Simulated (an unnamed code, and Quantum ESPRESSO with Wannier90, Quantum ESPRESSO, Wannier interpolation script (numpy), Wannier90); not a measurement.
# TaRu in the unnamed code and in Quantum ESPRESSO with Wannier90

The same cell of TaRu goes through two programs. Which numbers are robust?

Program: unnamed code, and Quantum ESPRESSO with Wannier90. Level of theory: PBE, plane waves, spinors with spin–orbit coupling; Wannier interpolation. Results are calculated unless marked as measured.

Report form: the programs' logs are mostly left out.

**1. Set-up**

Symmetry: P4/mmm, No. 123, tetragonal system. Conventional cell: a = 3.053 Å, b = 3.053 Å, c = 3.389 Å, α = 90.00°, β = 90.00°, γ = 90.00°. Nearest to Ta lie 8 Ru at 2.74 Å and 4 Ta at 3.05 Å. Nearest to Ru lie 8 Ta at 2.74 Å and 4 Ru at 3.05 Å. Farther neighbours are not listed.

The cell is taken from the Crystallography Open Database. 

**2. The state with spin–orbit coupling, the unnamed code**

Without spin–orbit coupling the spin Hall conductivity of a non-magnetic crystal vanishes, so the run uses two-component states. It also sets the energy scale for the windows of the Wannier step. A path through the zone is solved too, as a test for the model.

File input.yaml:

```yaml
crystal:
  lattice:
    - [3.053, 0.0, 0.0]
    - [0.0, 3.053, 0.0]
    - [0.0, 0.0, 3.389]
  atoms:
    - { symbol: Ta, position: [0.5, 0.5, 0.5] }
    - { symbol: Ru, position: [0.0, 0.0, 0.0] }
kpoints:
  mp_grid: { grid: [7, 7, 6] }
  band_path:
    path:
      - [0.0, 0.0, 0.0]
      - [0.0, 0.5, 0.0]
      - [0.5, 0.5, 0.0]
      - [0.0, 0.0, 0.0]
      - [0.0, 0.0, 0.5]
      - [0.0, 0.5, 0.5]
    npoints: 15
scf:
  occupations: { method: fermi_dirac, width: 0.05 }
  n_extra_bands: 25
  max_iter: 120
hamiltonian:
  xc: pbe
  pseudopotentials: { kind: nc_fr }
magnetization:
  noncollinear: true
  spin_orbit: true
basis:
  ecutwfc: 910.0
output:
  write_bands: true
  eigenvalues: true
checkpoint:
  write: ck
```

Launch:

```console
$ dft run input.yaml --threads 2 --pin off --max-ram 6144MiB --backend cpu --events-out ev --progress --plain --runs-dir out
```

The job ended after 42 s (2 threads of Arm Neoverse V1, shared host; peak memory 0.61 GiB; 82 s of CPU time).

Read from the output:

```yaml
fermi_energy: 21.49 eV
```

The run, held to time reversal, converged; its Fermi energy lies at 21.49 eV on this program's zero.

The cutoff lies under the one recommended for these potentials, to save time; total energies need not be converged at it.

**3. Overlaps and projections**

The dense sums are done on a tight-binding model made from this coarse mesh. The frozen window covers the Fermi energy, where the model has to be best; the outer window reaches high to give the trial orbitals states to project on.

Trial orbitals: Ta 6s, Ta 6p, Ta 5d, Ru 5s, Ru 5p and Ru 4d (36 spinor functions). The windows are counted from the Fermi energy of the run before: outer to 39.5 eV above it, frozen to 3.0 eV.

input.yaml, the sections that differ from step 2:

```yaml
kpoints:
  mp_grid: { grid: [7, 7, 6] }
checkpoint:
  read: ck
  post_process_only: true
output:
  wannier:
    kmesh: [5, 5, 4]
    projections:
      - { species: Ta, l: s, shell: 6 }
      - { species: Ta, l: p, shell: 6 }
      - { species: Ta, l: d, shell: 5 }
      - { species: Ru, l: s, shell: 5 }
      - { species: Ru, l: p, shell: 5 }
      - { species: Ru, l: d, shell: 4 }
    seedname: w
    disentanglement: { window: [12.62, 61.02], frozen_window: [12.62, 24.49] }
# crystal, scf, hamiltonian, magnetization, basis: as in step 2
```

Wall time 2.1 min (2 threads); peak memory 1.3 GiB; 4 min of CPU time.

The run warns that some states missed the solver's threshold; the test on the path below shows whether that reached the model.

The run wrote the overlaps, projections and energies for the next step.

**4. Berry-phase sums**

Now the model is summed over the zone. Several meshes show the convergence; the finer ones use the symmetry of the state to skip equivalent points.

A script picks the subspace from the projections, lowers the spread by a short descent, and takes spin and orbital operators from the orthonormalised projections. Pairs of states closer than 0.02 eV are damped in the spin and orbital sums (the key broadening serves the optics alone). Meshes are rounded to multiples of the Wannier mesh, and the results are averaged over the point group, which imposes its zeros and equalities. The tops of the windows are set anew from the energies on the Wannier mesh. The key l_leaves_out drops the listed p shells from the orbital operator. 

File berry.in:

```
seed = w
model = projections
fermi_energy = 21.49484
temperature = 100
threads = 2
electrons = 13
meshes = 20 20 16  40 40 32  60 60 48
reduce_mesh = true
outer_window = 12.62 59.89
frozen_window = 12.62 24.49
subspace_iterations = 15
spread_steps = 150
start = atomic
l_leaves_out = 2 5  # p shells of the metals
broadening = 0.05
bands_file = bands.tsv
path = 0 0 0  0 0.5 0  0.5 0.5 0  0 0 0  0 0 0.5  0 0.5 0.5
check_window = 1.5
```

Launch:

```console
$ python berry.py berry.in
```

Elapsed: 79 s, on 2 threads; peak memory 0.45 GiB; 2.2 min of CPU time.

Counting electrons on the dense mesh moves the Fermi energy by -45 meV from the typed one; the mesh and smearing of the self-consistent run and the miss of the model all enter. All sums of the script use the moved value.

The model follows the run's bands within 1.5 eV of the Fermi energy to 20 meV r.m.s. and 102 meV at worst, inside the 50 and 400 meV that were set as limits.

On the meshes from coarse to fine the spin Hall component z:xy at 100 K reads 30, 25 and 31 (hbar/e) S/cm. The last step changes it by about 20 %, so the sum is not converged.

T = 100 K, mesh [60, 60, 48]. Spin Hall conductivity against shift of the Fermi energy, zero at the neutral filling; values in (hbar/e) S/cm:

```csv
shift of the Fermi energy (eV),z:xy,x:yz,y:zx
-1.50,4.9,42.6,29.4
-1.40,-24.7,52,119
-1.30,-80.6,77.5,184
-1.20,-70.9,139,199
-1.10,-19.4,143,160
-1.00,13.1,115,127
-0.90,26.4,141,158
-0.80,38.8,285,328
-0.65,39.5,437,455
-0.55,56.4,352,350
-0.45,56,291,265
-0.35,51.5,229,173
-0.25,39.6,172,106
-0.15,30.9,148,63.1
-0.05,32,179,42.7
0.00,31.3,208,36.3
0.05,17.5,247,42.9
0.15,-36.6,247,75.4
0.25,-85.5,125,8.4
0.35,7.4,-92.3,-148
0.45,154,-180,-200
0.55,352,-271,-292
0.65,550,-371,-404
0.80,469,-392,-447
0.90,599,-374,-386
1.00,594,-505,-478
1.10,660,-798,-711
1.20,658,-844,-770
1.30,607,-652,-569
1.40,406,-535,-475
1.50,158,-474,-401
```

**5. The state with spin–orbit coupling, Quantum ESPRESSO**

The second program starts from the same cell.

File scf.in:

```
&control
  calculation = 'scf', prefix = 'w', outdir = './tmp', pseudo_dir = './pseudo'
/
&system
  ibrav = 0, nat = 2, ntyp = 2
  ecutwfc = 71
  occupations = 'smearing', smearing = 'mv', degauss = 0.009996
  nbnd = 55
  noncolin = .true., lspinorb = .true.
/
&electrons
  conv_thr = 1e-09, mixing_beta = 0.4, mixing_mode = 'plain', electron_maxstep = 100
/
CELL_PARAMETERS angstrom
 3.05300000 0.00000000 0.00000000
 0.00000000 3.05300000 0.00000000
 0.00000000 0.00000000 3.38900000
ATOMIC_SPECIES
 Ta 1.0 Ta.upf
 Ru 1.0 Ru.upf
ATOMIC_POSITIONS crystal
 Ta 0.50000000 0.50000000 0.50000000
 Ru 0.00000000 0.00000000 0.00000000
K_POINTS automatic
 5 5 4 0 0 0
```

Launch:

```console
$ OMP_NUM_THREADS=1 mpirun -n 2 pw.x -nk 2 -in scf.in > scf.out
```

Hardware: 2 MPI ranks.

Numbers from this step:

* Fermi energy: 21.36 eV

The run, held to time reversal, converged; its Fermi energy lies at 21.36 eV on this program's zero.

**6. States on the Wannier mesh**

This interface needs every point of a uniform mesh, without symmetry, and many empty states for the outer window.

File nscf.in:

```
&control
  calculation = 'nscf', prefix = 'w', outdir = './tmp', pseudo_dir = './pseudo', verbosity = 'low'
/
&system
  ibrav = 0, nat = 2, ntyp = 2
  ecutwfc = 71
  occupations = 'smearing', smearing = 'mv', degauss = 0.009996
  nbnd = 90
  noncolin = .true., lspinorb = .true.
  nosym = .true., noinv = .true.
/
&electrons
  conv_thr = 1e-09, mixing_beta = 0.4, mixing_mode = 'plain', electron_maxstep = 100, diago_full_acc = .true.
/
CELL_PARAMETERS angstrom
 3.05300000 0.00000000 0.00000000
 0.00000000 3.05300000 0.00000000
 0.00000000 0.00000000 3.38900000
ATOMIC_SPECIES
 Ta 1.0 Ta.upf
 Ru 1.0 Ru.upf
ATOMIC_POSITIONS crystal
 Ta 0.50000000 0.50000000 0.50000000
 Ru 0.00000000 0.00000000 0.00000000
K_POINTS crystal
100
 0.0000000000 0.0000000000 0.0000000000 0.01000000
 0.0000000000 0.0000000000 0.2500000000 0.01000000
 0.0000000000 0.0000000000 0.5000000000 0.01000000
 ... (the rest of the uniform mesh)
```

Launch:

```console
$ OMP_NUM_THREADS=1 mpirun -n 2 pw.x -nk 2 -in nscf.in > nscf.out
```

**7. Overlaps, projections and spin matrices**

Overlaps between neighbouring points give spreads and the position operator; the spin matrices serve the spin current.

File pw2wan.in:

```
&inputpp
  outdir = './tmp', prefix = 'w', seedname = 'w'
  write_mmn = .true., write_amn = .true., write_spn = .true., spn_formatted = .true.
/
```

Launch:

```console
$ OMP_NUM_THREADS=1 mpirun -n 2 pw2wannier90.x -in pw2wan.in > pw2wannier90.out
```

**8. Subspace and localisation**

Wannier90 first disentangles the subspace, then fixes the gauge.

File w.win:

```
num_wann = 36
num_bands = 74
exclude_bands = 1-16
dis_win_max = 63.34
dis_froz_max = 24.36
dis_num_iter = 200
dis_conv_tol = 1e-7
dis_mix_ratio = 0.8
num_iter = 200
conv_tol = 1e-6
conv_window = 4
num_print_cycles = 50
guiding_centres = true
spinors = true
spn_formatted = true
write_u_matrices = true
begin projections
f=0.500000,0.500000,0.500000:s;p;d
f=0.000000,0.000000,0.000000:s;p;d
end projections
begin unit_cell_cart
ang
 3.05300000 0.00000000 0.00000000
 0.00000000 3.05300000 0.00000000
 0.00000000 0.00000000 3.38900000
end unit_cell_cart
begin atoms_frac
Ta 0.50000000 0.50000000 0.50000000
Ru 0.00000000 0.00000000 0.00000000
end atoms_frac
mp_grid = 5 5 4
begin kpoints
 0.0000000000 0.0000000000 0.0000000000
 0.0000000000 0.0000000000 0.2500000000
 0.0000000000 0.0000000000 0.5000000000
 ... (the rest of the uniform mesh)
end kpoints
```

Launch:

```console
$ OMP_NUM_THREADS=1 mpirun -n 2 wannier90.x w > wannier90.out
```

Numbers from this step:

| Property | Result |
| --- | --- |
| gauge-invariant spread | 32.19 Å² |
| diagonal spread | 0.002632 Å² |
| off-diagonal spread | 6.346 Å² |
| total spread | 38.54 Å² |

Interpolated by postw90 (geninterp) along a path through the zone, the model misses the run's bands near the Fermi energy by 15 meV r.m.s. (69 meV at most).

**9. Sums over the zone**

The same sums are made on Wannier90's model.

A script takes Wannier90's subspace and gauge as they are, with no iterations of its own, and reads the exact spin matrices. Pairs of states closer than 0.02 eV are damped in the spin and orbital sums (the key broadening serves the optics alone). Meshes are rounded to multiples of the Wannier mesh, and the results are averaged over the point group, which imposes its zeros and equalities. The key l_leaves_out drops the listed p shells from the orbital operator. 

File berry.in:

```
seed = w
model = wannier90
reduce_mesh = true
fermi_energy = 21.35890
temperature = 100
threads = 2
electrons = 13
meshes = 20 20 16  40 40 32  60 60 48
outer_window = 12.57 63.34
frozen_window = 12.57 24.36
l_leaves_out = 2 5  # p shells of the metals
broadening = 0.2
```

Launch:

```console
$ python berry.py berry.in
```

It took 67 s on 2 threads; peak memory 0.54 GiB.

Counting electrons on the dense mesh moves the Fermi energy by +95 meV from the typed one; the mesh and smearing of the self-consistent run and the miss of the model all enter. All sums of the script use the moved value.

The model follows the run's bands within 1.5 eV of the Fermi energy to 15 meV r.m.s. and 69 meV at worst, inside the 50 and 400 meV that were set as limits.

On the meshes from coarse to fine the spin Hall component z:xy at 100 K reads 55, 58 and 57 (hbar/e) S/cm. The last step changes it by about 2 %, so at the Fermi energy the sum has settled for this model.

**10. Side by side**

Potentials: norm-conserving in the unnamed code, norm-conserving in Quantum ESPRESSO (the same PseudoDojo files). Cutoffs 910 and 966 eV, self-consistent meshes 7×7×6 and 5×5×4, smearing 0.05 and 0.136 eV.

```csv
quantity,unnamed code,Quantum ESPRESSO
spin Hall conductivity ((hbar/e) S/cm),31,57
"miss along the path near the Fermi energy, r.m.s. (eV)",0.02046,0.0146
```

The runs together, line x:yz. The spin Hall conductivity, x:yz by shift of the Fermi energy, zero at the neutral filling; values in (hbar/e) S/cm:

```csv
shift of the Fermi energy (eV),unnamed code,Quantum ESPRESSO
-1.50,42.6,32.4
-1.40,52,45.5
-1.30,77.5,69.4
-1.20,139,136
-1.10,143,140
-1.00,115,96.8
-0.90,141,97.4
-0.80,285,158
-0.65,437,413
-0.55,352,342
-0.45,291,275
-0.35,229,218
-0.25,172,169
-0.15,148,151
-0.05,179,180
0.00,208,206
0.05,247,241
0.15,247,222
0.25,125,106
0.35,-92.3,-116
0.45,-180,-183
0.55,-271,-266
0.65,-371,-370
0.80,-392,-379
0.90,-374,-326
1.00,-505,-458
1.10,-798,-674
1.20,-844,-755
1.30,-652,-598
1.40,-535,-486
1.50,-474,-461
```

**11. A check by hand**

The volume an atom is 15.79 Å³, and its cube root, d = 2.51 Å, serves as a length scale. One conductance quantum over that length gives (e²/h)/d = 3.874×10⁻⁵ S / 2.51×10⁻⁸ cm = 1543 S/cm. The computed 57 (ħ/e) × S/cm is 0.04 of that. For a sample with a resistivity of 50 μΩ cm (σ = 2×10⁴ S/cm, a value assumed for the example) the spin Hall angle, θ = (2e/ħ) σ_s/σ, would be 2 × 57/20000 = 0.57 %; authors who leave out the factor 2 quote half of that.

**12. What came out**

| Property | Result |
| --- | --- |
| spin Hall conductivity, the unnamed code | 31 (hbar/e) S/cm |
| spin Hall conductivity, Quantum ESPRESSO | 57 (hbar/e) S/cm |

The spin Hall conductivities, 31 and 57, differ by 46 % of the larger, more than the last mesh step of either sum. The cause can lie in the models or in the self-consistent states themselves; these runs don't tell which. Over the scan the two curves (x:yz) lie furthest apart at a shift of -0.75 eV (380 against 212), which is 20 % of the larger curve's peak. Both models are summed by one script on like meshes, so this tests the states and the Wannier functions, not the sum. The spin operators differ too: projected for the unnamed code, exact for Quantum ESPRESSO. postw90, at 0 K, on coarse meshes and at the typed Fermi energy (-95 meV from the one used above), gives a spin Hall component z:xy of 122 on 15×15×12; sums at 0 K on such meshes scatter, so these are rough checks. Only the intrinsic part is computed; wherever there are carriers, scattering adds side-jump and skew parts of either sign.

[Logs and program files are shortened in this print: banners, set-up blocks, solver, clock and traceback lines can be left out without a mark of their own.]

[Logs are printed without paths, hosts, clocks, repeated set-up lines and the standing remarks that a program may print on its own settings, such as how far it seeks lower states.]

[Hosts, paths, dates, database ids (printed as entryN), source tags and the programs' standing remarks are cut or masked in the printed files.]

[Where a cell is said to come from a database of computed structures, the database is the Materials Project.]

[Lattice constants of own cells that a recipe calls measured were typed without a cited source.]

[This study's Quantum ESPRESSO runs used version 7.5.]
